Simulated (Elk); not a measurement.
# C: what the settings do to the optical spectrum, part 2 of 2

Settings are changed, step by step, from a base run on C.

Elk 11.2.3 (patched build); DFT, LDA, all-electron APW+lo, Dirac cores, scalar-relativistic bands, independent-particle optical response without local fields.

So far. Step 8 (Ground state with TB-mBJ): With TB-mBJ the gap on the mesh is 5.06 eV, against 4.14 eV in the first ground state. Step 9 (Functional TB-mBJ): ε∞ goes from 5.90 to 5.23 and the main peak goes from 11.0 to 11.9 eV, at 2.2 times the base run's time with the bands' step included (this step alone took 3 s, against 3.3 s).

## Step 10: RPA with local fields, TB-mBJ

The induced potential is part of this response.

This step: DFT, mBJ, all-electron APW+lo, Dirac cores, scalar-relativistic bands, RPA, optical limit (Elk 11.2.3 (patched build)).

File elk.in:

```
tasks
  320

fxctype
  1

gmaxrf
  2.0

optcomp
  1 1

xctype
  100 208 12

metagga
  .true.

nempty
  12

lorbcnd
  .true.

rgkmax
  7.0

swidth
  0.0055124

wplot
  400 100 0
  0.0 0.58799

sppath
  './'

avec
  0.000000000000 3.370080878874 3.370080878874
  3.370080878874 0.000000000000 3.370080878874
  3.370080878874 3.370080878874 0.000000000000

atoms
  1
  'C.in'
  2
  0.750000000000 0.750000000000 0.750000000000   0.000 0.000 0.000
  0.500000000000 0.500000000000 0.500000000000   0.000 0.000 0.000

ngridk
  15 15 15
```

Launch:

```console
$ OMP_NUM_THREADS=4 elk
```

Log:

```text
┌─────────────────────────────────┐
│ Elk code version 11.2.3 started │
└─────────────────────────────────┘

Info(readinput): parameters set by metagga option
 lmaxi : 2
 gmaxvr :    16.00000000
 nrmtscf :    3.000000000
 msmgmt : 4
 epspot :    1000000.000
 epsengy :   0.1000000000E-05
 rminall :   0.1000000000E-04

┌────────────────────┐
│ Current task : 320 │
└────────────────────┘
Info(checkmt): changed muffin-tin radius of species 1 (C) from   1.8000 to   1.4343

Info(findsymcrys): atomic basis shift (lattice) :
  0.3750000000      0.3750000000      0.3750000000
See GEOMETRY.OUT for new atomic positions

Warning(linengy): could not find 1 linearisation energies in s.c. loop 1

Info(tddftlr):
 Dielectric tensor written to EPSILON_TDDFT_ij.OUT
 Inverse written to EPSINV_TDDFT_ij.OUT
 Macroscopic part written to EPSM_TDDFT_ij.OUT
 for components
  i = 1, j = 1

 Faraday angle parameters Δδ and Δβ written to FARADAY.OUT
 MOKE Kerr angle written to KERR_TDDFT.OUT
 Magnetic linear dichroism (MLD) spectrum written to MLD.OUT

 Note that the q-vector is zero and therefore the head of the
 tensor is a 3 × 3 matrix and the wings are 3 × ngrf matrices

┌──────────────────┐
│ Elk code stopped │
└──────────────────┘
```

Elapsed: 2.9 min, on 4 threads of Intel Xeon at 2.70GHz, shared host; peak memory 0.06 GiB.

Read-outs, printed or worked out from the files:

```
electronic dielectric constant ε∞, mean over x, y and z (by symmetry where fewer were run) : 5.079
```

TB-mBJ gaps from this build of Elk lie 0.1 to 0.25 eV off published all-electron values in test cases.

The runs together. Table of Im ε by photon energy; read off at these points:

```csv
photon energy (eV),functional TB-mBJ,"RPA with local fields, TB-mBJ"
0.00,0,-
0.50,0.00462,0.00439
1.00,0.00937,0.00890
1.50,0.0144,0.0137
2.00,0.0199,0.0189
2.50,0.0260,0.0247
3.00,0.0331,0.0313
3.50,0.0415,0.0393
4.00,0.0519,0.0492
4.50,0.0656,0.0620
5.00,0.0844,0.0797
5.50,0.114,0.107
6.00,0.168,0.158
6.50,0.355,0.332
7.00,1.17,1.08
7.50,1.51,1.41
8.00,3.27,3.03
8.50,2.74,2.54
9.00,3.49,3.25
9.50,4.34,4.01
10.00,5.47,5.13
10.50,5.57,5.18
11.00,8.91,8.36
11.50,11.2,10.3
11.88,21.3,20.2
11.92,21.2,20.2
12.00,19.2,18.5
12.50,16.8,15.8
12.72,20.3,19.9
12.76,20.2,20.1
13.00,12.6,12.8
13.50,4.90,4.96
14.00,4.45,4.39
14.50,5.00,4.85
14.92,8.37,8.24
15.00,7.97,7.97
15.50,5.34,5.40
```

Against “functional TB-mBJ”: ε∞ goes from 5.23 to 5.08 and the main peak stays at 11.9 eV, at 5.5 times that run's time with the bands' step included (this step alone took 2.9 min, against 3 s).

## Step 11: Bootstrap kernel, TB-mBJ

The bootstrap kernel takes its long-range strength from the dielectric function itself, with no typed parameter.

This step: DFT, mBJ, all-electron APW+lo, Dirac cores, scalar-relativistic bands, linear-response TDDFT with the bootstrap kernel, optical limit (Elk 11.2.3 (patched build)).

Changes to elk.in since step 10:

```diff
@@ -4,3 +4,3 @@
 fxctype
-  1
+  210
```

Launch:

```console
$ OMP_NUM_THREADS=4 elk
```

Log:

```text
┌─────────────────────────────────┐
│ Elk code version 11.2.3 started │
└─────────────────────────────────┘

Info(readinput): parameters set by metagga option
 lmaxi : 2
 gmaxvr :    16.00000000
 nrmtscf :    3.000000000
 msmgmt : 4
 epspot :    1000000.000
 epsengy :   0.1000000000E-05
 rminall :   0.1000000000E-04

┌────────────────────┐
│ Current task : 320 │
└────────────────────┘
Info(checkmt): changed muffin-tin radius of species 1 (C) from   1.8000 to   1.4343

Info(findsymcrys): atomic basis shift (lattice) :
  0.3750000000      0.3750000000      0.3750000000
[...]
Info(tddftlr): done 10 bootstrap iterations
 head of matrix v⁻¹⸍² f_xc v⁻¹⸍² :   0.1637606722
  multiplied by -4π gives α :   -2.057877298

Info(tddftlr):
 Dielectric tensor written to EPSILON_TDDFT_ij.OUT
 Inverse written to EPSINV_TDDFT_ij.OUT
 Macroscopic part written to EPSM_TDDFT_ij.OUT
 for components
  i = 1, j = 1

 Faraday angle parameters Δδ and Δβ written to FARADAY.OUT
 MOKE Kerr angle written to KERR_TDDFT.OUT
 Magnetic linear dichroism (MLD) spectrum written to MLD.OUT

 Note that the q-vector is zero and therefore the head of the
 tensor is a 3 × 3 matrix and the wings are 3 × ngrf matrices

┌──────────────────┐
│ Elk code stopped │
└──────────────────┘
```

Run time: 3.1 min. Hardware: 4 threads; peak memory 0.06 GiB; 11 min of CPU time.

This step gave:

```
electronic dielectric constant ε∞, mean over x, y and z (by symmetry where fewer were run) : 5.852
main peak of Im epsilon, first axis                                                        : 11.66 eV
```

TB-mBJ gaps from this build of Elk lie 0.1 to 0.25 eV off published all-electron values in test cases.

The Im ε has structure finer than the step of the table below, so its rows give means over 0.5 eV, whole bins alone (the curve runs from 0.0400 to 16.0 eV). Peaks (eV: height): RPA with local fields, TB-mBJ 11.92: 20.2, 12.76: 20.1, 14.92: 8.24; bootstrap kernel, TB-mBJ 11.64: 23.3, 12.48: 13.8, 14.88: 6.57.

The runs together. The Im ε by photon energy; means over each step:

```csv
photon energy (eV),"RPA with local fields, TB-mBJ","bootstrap kernel, TB-mBJ"
0.5,0.00439,0.00623
1.0,0.00891,0.0127
1.5,0.0137,0.0195
2.0,0.0189,0.0271
2.5,0.0247,0.0356
3.0,0.0314,0.0457
3.5,0.0394,0.0580
4.0,0.0493,0.0736
4.5,0.0622,0.0945
5.0,0.0801,0.125
5.5,0.108,0.173
6.0,0.161,0.270
6.5,0.376,0.680
7.0,1.30,2.53
7.5,1.75,3.27
8.0,2.85,5.35
8.5,2.90,5.59
9.0,3.55,6.56
9.5,3.98,7.78
10.0,5.16,10.0
10.5,5.39,10.9
11.0,8.05,15.9
11.5,11.3,20.3
12.0,17.0,13.8
12.5,15.7,12.4
13.0,13.8,6.71
13.5,5.67,3.40
14.0,4.45,3.37
14.5,5.09,4.45
15.0,7.41,5.65
15.5,5.51,3.82
```

Against “RPA with local fields, TB-mBJ”: ε∞ goes from 5.08 to 5.85 and the main peak goes from 11.9 to 11.7 eV, at about the same cost with the bands' step included (this step alone took 3.1 min, against 2.9 min).

## Step 12: The ladder

Times include the step that made the bands; memory is that of the last step alone.

Times are for 4 threads of Intel Xeon at 2.70GHz, shared host. Results by setting:

```csv
no.,run,"electronic dielectric constant ε∞, mean over x, y and z (by symmetry where fewer were run)","main peak of Im epsilon, first axis (eV)",time,memory (GiB)
1,independent particles,5.902,11.00,17 s,0.03
2,RPA with local fields,5.750,11.00,2 min,0.04
3,bootstrap kernel,6.549,10.85,2 min,0.04
4,functional PBE,5.872,11.07,19 s,0.03
5,functional TB-mBJ,5.234,11.90,37 s,0.03
6,"RPA with local fields, TB-mBJ",5.079,11.90,3.4 min,0.06
7,"bootstrap kernel, TB-mBJ",5.852,11.66,3.6 min,0.06
```

## Step 13: Summary of results

| Property | Result |
| --- | --- |
| electronic dielectric constant ε∞, mean over x, y and z (by symmetry where fewer were run) (independent particles) | 5.90 |
| main peak of Im epsilon, first axis | 11.0 eV |

In words: ε∞ moves most in “RPA with local fields, TB-mBJ” (-14 %), “functional TB-mBJ” (-11 %) and “bootstrap kernel, local fields included” (+11 %). It changes by under 1 % in “bootstrap kernel, TB-mBJ, local fields included” and “functional PBE”. On the mesh the gap is 4.14 eV and the least direct gap 5.55 eV, so on this mesh the band edges lie at different points. With PBE the gap on the mesh is 4.17 eV, against 4.14 eV in the first ground state. With TB-mBJ the gap on the mesh is 5.06 eV, against 4.14 eV in the first ground state. Across the runs of step 12 the electronic dielectric constant ε∞, mean over x, y and z (by symmetry where fewer were run) runs from 5.08 (RPA with local fields, TB-mBJ) to 6.55 (bootstrap kernel), while the wall time spans a factor of 13. In the base spectrum excitons and phonon-assisted transitions are missing, and so are local fields; LDA gaps are as a rule too small, which pulls the onset down and ε∞ up. Long-range and bootstrap kernels model the attraction of electron and hole only roughly. The sum runs over mesh points, so small or evenly spaced maxima can still be ripples of the mesh.

[Machine, clock and banner lines and Python warnings are left out of the logs.]

[Logs are printed without paths, hosts, clocks, repeated set-up lines and the standing remarks that a program may print on its own settings, such as how far it seeks lower states.]

[Hosts, paths, dates, database ids (printed as entryN), source tags and the programs' standing remarks are cut or masked in the printed files.]
